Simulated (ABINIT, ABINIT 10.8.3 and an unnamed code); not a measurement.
# RbPbCl3 (Pm-3m): Bethe-Salpeter spectra with ABINIT

Wanted: excitons and ε₂ of RbPbCl3 (Pm-3m), with cost.

Main program and level: ABINIT 10.8.3 and the unnamed code; LDA and many-body steps on it, plane waves.

**1. The structure**

The structure is cubic, space group Pm-3m (No. 221). Conventional cell: a = 5.723 Å, b = 5.723 Å, c = 5.723 Å, α = 90.00°, β = 90.00°, γ = 90.00°. Rb has 12 Cl at 4.05 Å nearest. Pb has 6 Cl at 2.86 Å nearest. Nearest to Cl lie 2 Pb at 2.86 Å and 4 Rb at 4.05 Å. Farther neighbours and most contacts between anions are not listed.

The cell and positions are those that the Materials Project relaxed with its own functionals (PBE, PBE+U or r2SCAN), kept fixed. Spin-orbit coupling is left out unless a step names it.

**2. Empty states on the mesh, 2×2×2 mesh, 127 bands**

This step: ABINIT 10.8.3; DFT, LDA, plane waves, norm-conserving pseudopotentials.

The sums over transitions need many empty states on a uniform mesh; this step solves for them.

Input file run.abi:

```
acell 3*1.0 Angstrom
rprim 
  5.723076000000 0.000000000000 0.000000000000
  0.000000000000 5.723076000000 0.000000000000
  0.000000000000 0.000000000000 5.723076000000
ntypat 3
znucl 37 82 17
natom 5
typat 1 2 3 3 3
xred 
  0.500000000000 0.500000000000 0.500000000000
  -0.000000000000 -0.000000000000 -0.000000000000
  0.500000000000 -0.000000000000 -0.000000000000
  -0.000000000000 0.500000000000 -0.000000000000
  -0.000000000000 -0.000000000000 0.500000000000
pp_dirpath "pseudos"
pseudos "Rb.upf, Pb.upf, Cl.upf"
ecut 32
ngkpt 2 2 2
nshiftk 1
shiftk 0 0 0
kptopt 1
chksymbreak 0
iscf -2
irdden 1
istwfk *1
nband 127
nbdbuf 10
tolwfr 1e-09
nstep 60
prtvol 0
indata_prefix "in"
outdata_prefix "out"
tmpdata_prefix "tmp"
```

Launch:

```bash
$ OMP_NUM_THREADS=1 mpirun -n 4 abinit run.abi > log
```

Numbers of over 12 decimals in the logs are rounded to 6 here.

Output:

```text
.Version 10.8.3 of ABINIT. v10.8.2 released Aug 2026.

 Symmetries : space group Pm -3 m (#221); Bravais cP (primitive cubic)
[... echo of the input left out ...]
== DATASET  1 ==================================================================
-   mpi_nproc: 4, omp_nthreads: 1 (-1 if OMP is not activated)

--- !DatasetInfo
iteration_state: {dtset: 1, }
dimensions: {natom: 5, nkpt: 4, mband: 127, nsppol: 1, nspinor: 1, nspden: 1, mpw: 11056, }
cutoff_energies: {ecut:  32.0, pawecutdg:  -1.0, }
[...]
1.10304    1.11611    1.11611    1.11611    1.13671    1.13671    1.13671    1.13990
   1.14596    1.14596    1.18648    1.22065    1.22065    1.24569    1.24569    1.24569
   1.25025    1.30112    1.30112    1.30113    1.31220    1.31220    1.31220
 prteigrs : prtvol=0 or 1, do not print more k-points.

== END DATASET(S) ==============================================================
================================================================================

 -outvars: echo values of variables after computation  --------
            nband         127
             nkpt           4
          spgroup         221
 [... the other variables as echoed above ...]

 Calculation completed.
```

It took 70 s on 4 MPI ranks of Intel Xeon Platinum 8488C (Sapphire Rapids), shared host; peak memory 0.52 GiB; 4.7 min of CPU time.

This step gave:

| Property | Result |
| --- | --- |
| gap | 2.011 eV |
| k of the valence top | 0.5, 0.5, 0.5 |
| k of the conduction bottom | 0.5, 0.5, 0.5 |
| least direct gap | 2.011 eV |
| k points computed | 4 |
| lowest point of the top converged band, above the valence top | 29.98 eV |

On this mesh the gap is 2.011 eV.

The density comes from a self-consistent run that is not shown.

**3. Screening, 2×2×2 mesh, 117 bands, screening to 98 eV**

The RPA dielectric matrix is built and inverted for each q.

This step: RPA screening on LDA, plane waves, norm-conserving pseudopotentials.

Edit run.abi of step 2 so:

```diff
@@ -23,10 +23,11 @@
 chksymbreak 0
-iscf -2
-irdden 1
 istwfk *1
-nband 127
-nbdbuf 10
-tolwfr 1e-09
-nstep 60
-prtvol 0
+occopt 1
+irdwfk 1
+optdriver 3
+nband 117
+ecuteps 3.6
+inclvkb 2
+awtr 1
+symchi 1
 indata_prefix "in"
```

Output:

```text
.Version 10.8.3 of ABINIT. v10.8.2 released Aug 2026.

 Symmetries : space group Pm -3 m (#221); Bravais cP (primitive cubic)
[... echo of the input left out ...]
== DATASET  1 ==================================================================
-   mpi_nproc: 4, omp_nthreads: 1 (-1 if OMP is not activated)

--- !DatasetInfo
iteration_state: {dtset: 1, }
dimensions: {natom: 5, nkpt: 4, mband: 117, nsppol: 1, nspinor: 1, nspden: 1, mpw: 11056, }
cutoff_energies: {ecut:  32.0, pawecutdg:  -1.0, }
[...]
--------------------------------------------------------------------------------
[... chi0 elements left out ...]
 For q-point:  0.000010 0.000020 0.000030
  dielectric constant =   6.6998
  dielectric constant without local fields =   7.5966

  Average fulfillment of the sum rule on Im[epsilon] for q-point    1 :     52.03  [%]
[... wings left out ...]
  q-point number  2        q = ( 0.500000, 0.000000, 0.000000) [r.l.u.]
--------------------------------------------------------------------------------
[... chi0 elements left out ...]
  Average fulfillment of the sum rule on Im[epsilon] for q-point    2 :     59.62  [%]

 [... 2 further q-points ...]
```

Elapsed: 52 s, on 4 MPI ranks; peak memory 1.6 GiB.

Numbers from this step:

- ε∞ with local fields, on this mesh, along the program's q direction: 6.700
- the same without local fields: 7.597
- plasma frequency: 19.56 eV
- plane waves in the screening matrix: 437

Local fields lower ε∞ by 12 %. On a Γ-centred mesh this coarse the value itself is usually too large, while a short band sum pulls it down.

**4. Self-energy, 2×2×2 mesh, 117 bands, screening to 98 eV**

The self-energy is evaluated for the states that the input lists, and the levels follow from it, in one-shot runs by the linearised quasiparticle equation.

This step: G0W0 on LDA, plane waves, norm-conserving pseudopotentials.

Edit run.abi of step 3 so:

```diff
@@ -26,8 +26,17 @@
 irdwfk 1
-optdriver 3
+optdriver 4
 nband 117
+gwcalctyp 0
+ecutsigx 32
+symsigma 1
+nkptgw 2
+kptgw 
+  0.5000000000 0.5000000000 0.5000000000
+  0.0000000000 0.0000000000 0.0000000000
+bdgw 
+  23 29
+  24 29
 ecuteps 3.6
-inclvkb 2
-awtr 1
-symchi 1
+irdscr 1
+ppmodel 1
 indata_prefix "in"
```

Output:

```text
.Version 10.8.3 of ABINIT. v10.8.2 released Aug 2026.

 Symmetries : space group Pm -3 m (#221); Bravais cP (primitive cubic)
[... echo of the input left out ...]
== DATASET  1 ==================================================================
-   mpi_nproc: 4, omp_nthreads: 1 (-1 if OMP is not activated)

--- !DatasetInfo
iteration_state: {dtset: 1, }
dimensions: {natom: 5, nkpt: 4, mband: 117, nsppol: 1, nspinor: 1, nspden: 1, mpw: 11056, }
cutoff_energies: {ecut:  32.0, pawecutdg:  -1.0, }
[...]
Band     E0 <VxcDFT>   SigX SigC(E0)      Z dSigC/dE  Sig(E)    E-E0       E
[...]
28   5.837  -6.576  -2.427  -2.870   0.846  -0.182  -5.494   1.082   6.919
       29   5.837  -6.576  -2.427  -2.870   0.846  -0.182  -5.494   1.082   6.919

== END DATASET(S) ==============================================================
================================================================================

 -outvars: echo values of variables after computation  --------
           etotal      0.0000000000E+00
            nband         117
             nkpt           4
          spgroup         221
 [... the other variables as echoed above ...]

 Calculation completed.
```

Wall time 23 s (4 MPI ranks); peak memory 1.4 GiB.

Numbers from this step:

| Quantity | Value |
| --- | --- |
| G0W0 gap on the points computed | 3.638 eV |
| starting gap on the mesh | 2.011 eV |
| k of the valence top | 0.5, 0.5, 0.5 |
| k of the conduction bottom | 0.5, 0.5, 0.5 |
| least direct G0W0 gap on the computed points | 3.638 eV |

The gap on the mesh goes from 2.01 eV to 3.64 eV, a correction of +1.63 eV.

The gap opens by 1.627 eV; the next steps shift the empty bands rigidly by 1.627 eV.

**5. Excitons**

Optical absorption needs the electron-hole interaction, solved here in a basis of vertical transitions on the mesh.

This step: Bethe-Salpeter equation on LDA with a scissors shift, plane waves, norm-conserving pseudopotentials.

Edit run.abi of step 4 so:

```diff
@@ -26,17 +26,17 @@
 irdwfk 1
-optdriver 4
-nband 117
-gwcalctyp 0
-ecutsigx 32
-symsigma 1
-nkptgw 2
-kptgw 
-  0.5000000000 0.5000000000 0.5000000000
-  0.0000000000 0.0000000000 0.0000000000
-bdgw 
-  23 29
-  24 29
+optdriver 99
+bs_calctype 1
+mbpt_sciss 1.627 eV
+bs_loband 18
+nband 36
+bs_exchange_term 1
+bs_coulomb_term 11
+bs_coupling 0
+bs_algorithm 1
+bs_freq_mesh 0 10 0.1 eV
+zcut 0.15 eV
 ecuteps 3.6
+ecutwfn 16
+inclvkb 2
 irdscr 1
-ppmodel 1
 indata_prefix "in"
```

Output:

```text
.Version 10.8.3 of ABINIT. v10.8.2 released Aug 2026.

 Symmetries : space group Pm -3 m (#221); Bravais cP (primitive cubic)
[... echo of the input left out ...]
== DATASET  1 ==================================================================
-   mpi_nproc: 4, omp_nthreads: 1 (-1 if OMP is not activated)

--- !DatasetInfo
iteration_state: {dtset: 1, }
dimensions: {natom: 5, nkpt: 4, mband: 36, nsppol: 1, nspinor: 1, nspden: 1, mpw: 3912, }
cutoff_energies: {ecut:  16.0, pawecutdg:  -1.0, }
electrons: {nelect:   5.20000000E+01, charge:   0.00000000E+00, occopt:   1.00000000E+00, tsmear:   1.00000000E-02, }

 Exciton: Calculation of dielectric properties by solving the Bethe-Salpeter equation
 in frequency domain and reciprocal space on a transitions basis set.
 Based on a program developed by L. Reining, V. Olevano, F. Sottile,
 S. Albrecht, and G. Onida. Incorporated in ABINIT by M. Giantomassi.

.Using double precision arithmetic ; gwpc =  8

[... cell and pseudopotentials left out ...]
--------------------------------------------------------------------------------

 ==== K-mesh for the wavefunctions ====
 Number of points in the irreducible wedge :     4
[... list of points left out ...]
 Together with 48 symmetry operations and time-reversal symmetry
 yields     8 points in the full Brillouin Zone.

 ==== Q-mesh for the screening function ====
 Number of points in the irreducible wedge :     4
[... list of points left out ...]
 Together with 48 symmetry operations and time-reversal symmetry
 yields     8 points in the full Brillouin Zone.

 vcoul_init : cutoff-mode = AUXILIARY_FUNCTION
 q-points for optical limit:   1
     1)      0.000010    0.000020    0.000030
 setmesh: FFT mesh size selected  =    30x   30x   30
          total number of points  =        27000

 ==== Fundamental parameters for the solution of the Bethe-Salpeter equation: ====
 Algorithm: Direct diagonalization.
 Dimension of the v, W matrices,  npweps  = 437
 Cutoff for the wavefunctions,    npwwfn  = 3887
 Number of k-points in the IBZ,   nkibz   = 4
 Highest empty band included,     nband   = 36
 === Spin UP ===
 Number of resonant transitions          720
 Lowest occupied state                   18
 Highest occupied state                  26
 Lowest unoccupied state                 27
 Highest unoccupied state                36
 Minimum frequency [eV]           Emin    =   0.00
 Maximum frequency [eV]           Emax    =  10.00
 Frequency step [eV]              dE      =   0.10
 Lorentzian broadening [eV]       eta     =   0.15
 RPA L0 with KS energies and KS wavefunctions
 Scissors operator energy [eV] =          1.63
 Local fields effects (v term) included
 Excitonic effects (W term) included
 Full W_GG' included
 W is read from an external SCR file
 Resonant-only calculation (Hermitian case)

 Calculating epsilon_Macro(q-->0,w), along the following directions:
 q = (  1.721268  0.000000  0.000000) [r.l.u.]
 q = (  0.000000  1.721268  0.000000) [r.l.u.]
 q = (  0.000000  0.000000  1.721268) [r.l.u.]
 q = (  1.721268  0.000000  0.000000) [r.l.u.]
 q = (  0.000000  1.721268  0.000000) [r.l.u.]
 q = (  0.000000  0.000000  1.721268) [r.l.u.]
 Number of electrons calculated from density =   51.9570; Expected =   52.0000
 average of density, n =  0.041073
 r_s =    1.7980
 omega_plasma =   19.5495 [eV]

. Writing resonant excitonic Hamiltonian on file out_BSR; file size=   0.00 [Gb].
 Direct diagonalization of the resonant excitonic Hamiltonian, Matrix size= 720
. Using LAPACK sequential version.
 Excitonic eigenvalues in eV up to n=   32
   2.97107   2.97115   2.97125   4.13003   4.13003   4.13003   4.37045   4.37047
   4.37051   4.63008   4.63010   4.63023   4.63171   4.63187   4.63198   4.79485
   4.79493   4.80262   5.08489   5.08503   5.08515   5.38377   5.38378   5.38385
   5.42733   5.42735   5.42737   5.43073   5.43074   5.43075   5.57587   5.57589

 First excitonic eigenvalue=    2.97 [eV]
 Last  excitonic eigenvalue=   13.95 [eV]

 GW  direct gap       3.64  0.00 [eV]
 EXC direct gap       2.97  0.00 [eV]
 EXC binding energy   0.67  0.00 [eV]

 Excitonic eigenvalues up to the GW energy gap [eV]
  1 (  2.97  0.00)
  2 (  2.97  0.00)
  3 (  2.97  0.00)

 Macroscopic dielectric function:
 omega [eV] <KS_RPA_nlf>  <GW_RPA_nlf>  <BSE>
   0.0000   6.8655   0.0000   4.9035   0.0000   6.3060   0.0000
   0.1000   6.8726   0.0220   4.9052   0.0050   6.3103   0.0130
   0.2000   6.8944   0.0444   4.9101   0.0100   6.3232   0.0262
   0.3000   6.9311   0.0679   4.9185   0.0151   6.3450   0.0397
   0.4000   6.9836   0.0931   4.9302   0.0203   6.3757   0.0536
   0.5000   7.0533   0.1206   4.9454   0.0256   6.4159   0.0682
   0.6000   7.1418   0.1513   4.9642   0.0311   6.4661   0.0837
   0.7000   7.2515   0.1865   4.9867   0.0368   6.5267   0.1004
   0.8000   7.3856   0.2279   5.0131   0.0428   6.5988   0.1183
   0.9000   7.5485   0.2776   5.0436   0.0491   6.6832   0.1381

 Writing KS-RPA macroscopic dielectric function without local fields to file: out_RPA_NLF_MDF
 Writing GW-RPA macroscopic dielectric function without local fields to file: out_GW_NLF_MDF
 Writing EXC Macroscopic dielectric function to file: out_EXC_MDF

== END DATASET(S) ==============================================================
================================================================================

 -outvars: echo values of variables after computation  --------
           etotal      0.0000000000E+00
            nband          36
             nkpt           4
          spgroup         221
 [... the other variables as echoed above ...]

 Calculation completed.
```

It took 37 s on 4 MPI ranks; peak memory 0.63 GiB; 2.4 min of CPU time.

This step gave:

| Item | Value |
| --- | --- |
| direct gap of the transition levels | 3.638 eV |
| transitions in the window | 720 |
| first strong exciton (over a fiftieth of the strongest listed) | 2.971 eV |
| lowest state | 2.971 eV |
| binding of the lowest state below the direct gap | 0.6669 eV |
| Coulomb term of one mesh cell | 0.5333 eV |

The binding is 1.3 times the screened Coulomb term of one mesh cell (0.53 eV), so it is not shown settled.

The lowest state lies at 2.971 eV, 0.667 eV under the direct gap.

Lines within 3 meV are set at the lowest of them, and the highest group, which the list may cut short, is left out. Exciton lines, with heights relative to the strongest:

```csv
position (eV),lines merged,"oscillator strength, relative"
2.971,3,100
4.130,3,55
4.370,3,0.0
4.630,6,11
```

The ε₂ has structure finer than the step of the table below, so its rows give means over 0.5 eV, whole bins alone (the curve runs from 0 to 10 eV). Peaks (eV: height): BSE 3.00: 28.3, 4.10: 16.3; no electron-hole interaction 3.60: 12.7, 4.80: 16.2, 6.00: 14.9, 6.40: 9.50, 8.70: 3.78; Kohn-Sham, no shift 2.00: 13.4, 3.20: 17.1, 4.40: 14.5, 4.80: 9.79, 7.10: 3.85.

Mean over the three Cartesian directions of q; broadening 0.15 eV; transition window only. Limits: finite bands, cutoff and mesh; no spin-orbit coupling; coarse k mesh; exciton not shown settled in the k mesh. The ε₂ by photon energy; means over each step:

```csv
photon energy (eV),BSE,no electron-hole interaction,"Kohn-Sham, no shift"
0.5,0.0694,0.0258,0.125
1.0,0.163,0.0564,0.362
1.5,0.336,0.0992,1.51
2.0,0.805,0.172,8.29
2.5,3.79,0.336,2.47
3.0,17.8,0.988,7.93
3.5,3.93,7.34,6.82
4.0,9.68,3.64,5.34
4.5,5.93,4.86,10.6
5.0,4.97,9.46,5.32
5.5,2.37,4.08,1.33
6.0,1.75,10.8,1.09
6.5,0.798,6.83,1.36
7.0,0.860,1.61,2.73
7.5,1.56,1.10,1.88
8.0,2.20,1.27,1.83
8.5,1.86,2.34,1.91
9.0,1.63,2.27,1.73
9.5,0.964,1.86,1.31
```

**6. Triplet (no exchange term)**

Edit run.abi of step 5 so:

```diff
@@ -30,4 +30,4 @@
 bs_loband 18
-nband 36
-bs_exchange_term 1
+nband 30
+bs_exchange_term 0
 bs_coulomb_term 11
@@ -35,3 +35,3 @@
 bs_algorithm 1
-bs_freq_mesh 0 10 0.1 eV
+bs_freq_mesh 0 8 0.05 eV
 zcut 0.15 eV
```

Output:

```text
.Version 10.8.3 of ABINIT. v10.8.2 released Aug 2026.

 Symmetries : space group Pm -3 m (#221); Bravais cP (primitive cubic)
[... echo of the input left out ...]
== DATASET  1 ==================================================================
-   mpi_nproc: 4, omp_nthreads: 1 (-1 if OMP is not activated)

--- !DatasetInfo
iteration_state: {dtset: 1, }
dimensions: {natom: 5, nkpt: 4, mband: 30, nsppol: 1, nspinor: 1, nspden: 1, mpw: 3912, }
cutoff_energies: {ecut:  16.0, pawecutdg:  -1.0, }
electrons: {nelect:   5.20000000E+01, charge:   0.00000000E+00, occopt:   1.00000000E+00, tsmear:   1.00000000E-02, }

 Exciton: Calculation of dielectric properties by solving the Bethe-Salpeter equation
 in frequency domain and reciprocal space on a transitions basis set.
 Based on a program developed by L. Reining, V. Olevano, F. Sottile,
 S. Albrecht, and G. Onida. Incorporated in ABINIT by M. Giantomassi.

.Using double precision arithmetic ; gwpc =  8

[... cell and pseudopotentials left out ...]
--------------------------------------------------------------------------------

 ==== K-mesh for the wavefunctions ====
 Number of points in the irreducible wedge :     4
[... list of points left out ...]
 Together with 48 symmetry operations and time-reversal symmetry
 yields     8 points in the full Brillouin Zone.

 ==== Q-mesh for the screening function ====
 Number of points in the irreducible wedge :     4
[... list of points left out ...]
 Together with 48 symmetry operations and time-reversal symmetry
 yields     8 points in the full Brillouin Zone.

 vcoul_init : cutoff-mode = AUXILIARY_FUNCTION
 q-points for optical limit:   1
     1)      0.000010    0.000020    0.000030
 setmesh: FFT mesh size selected  =    30x   30x   30
          total number of points  =        27000
[...]
q = (  0.000000  0.000000  1.721268) [r.l.u.]
 Number of electrons calculated from density =   51.9570; Expected =   52.0000
 average of density, n =  0.041073
 r_s =    1.7980
 omega_plasma =   19.5495 [eV]

. Writing resonant excitonic Hamiltonian on file out_BSR; file size=   0.00 [Gb].
 Direct diagonalization of the resonant excitonic Hamiltonian, Matrix size= 288
. Using LAPACK sequential version.
 Excitonic eigenvalues in eV up to n=   32
   2.83566   2.84046   2.84503   4.07202   4.07278   4.07353   4.35227   4.35727
   4.36287   4.51692   4.51707   4.51739   4.52689   4.52692   4.52696   4.79483
   4.79827   4.81000   4.97484   4.98308   4.99099   5.35299   5.35521   5.35753
   5.36220   5.36222   5.36231   5.38609   5.38802   5.39053   5.52687   5.52691

 First excitonic eigenvalue=    2.84 [eV]
 Last  excitonic eigenvalue=   11.11 [eV]

 GW  direct gap       3.64  0.00 [eV]
 EXC direct gap       2.84  0.00 [eV]
 EXC binding energy   0.80  0.00 [eV]

 Excitonic eigenvalues up to the GW energy gap [eV]
  1 (  2.84  0.00)
  2 (  2.84  0.00)
  3 (  2.85  0.00)

 Macroscopic dielectric function:
 omega [eV] <KS_RPA_nlf>  <GW_RPA_nlf>  <BSE>
   0.0000   6.5053   0.0000   4.6014   0.0000   6.1601   0.0000
   0.0500   6.5071   0.0109   4.6019   0.0024   6.1613   0.0074
   0.1000   6.5124   0.0218   4.6031   0.0049   6.1649   0.0147
[...]
0.4000   6.6226   0.0924   4.6276   0.0199   6.2391   0.0610
   0.4500   6.6550   0.1058   4.6347   0.0225   6.2606   0.0693

 Writing KS-RPA macroscopic dielectric function without local fields to file: out_RPA_NLF_MDF
 Writing GW-RPA macroscopic dielectric function without local fields to file: out_GW_NLF_MDF
 Writing EXC Macroscopic dielectric function to file: out_EXC_MDF

== END DATASET(S) ==============================================================
================================================================================

 -outvars: echo values of variables after computation  --------
           etotal      0.0000000000E+00
            nband          30
             nkpt           4
          spgroup         221
 [... the other variables as echoed above ...]

 Calculation completed.
```

Run time: 12 s. Hardware: 4 MPI ranks; peak memory 0.56 GiB.

The lowest triplet lies at 2.836 eV; without spin-orbit coupling triplets are dark, so no spectrum is read.

[end of part 1 of 2]

[Paths, hosts, dates, memory and timing lines, banners, echoed tables and standing remarks are left out of the program output.]

[Logs are printed without paths, hosts, clocks, repeated set-up lines and the standing remarks that a program may print on its own settings, such as how far it seeks lower states.]

[Runs of the session that timed out or met a known fault of the program may be left out.]

[Hosts, paths, dates, database ids (printed as entryN), source tags and the programs' standing remarks are cut or masked in the printed files.]

[G0W0 gaps are taken among the corrected bands and points alone; a level outside them can change the order at an edge.]

[Where the unnamed code stands beside ABINIT at settings called matched, ABINIT's density can come from a denser mesh and the files from another edition; pairs whose starting gaps differed by over 0.03 eV were left out, so agreement reads better than it is.]
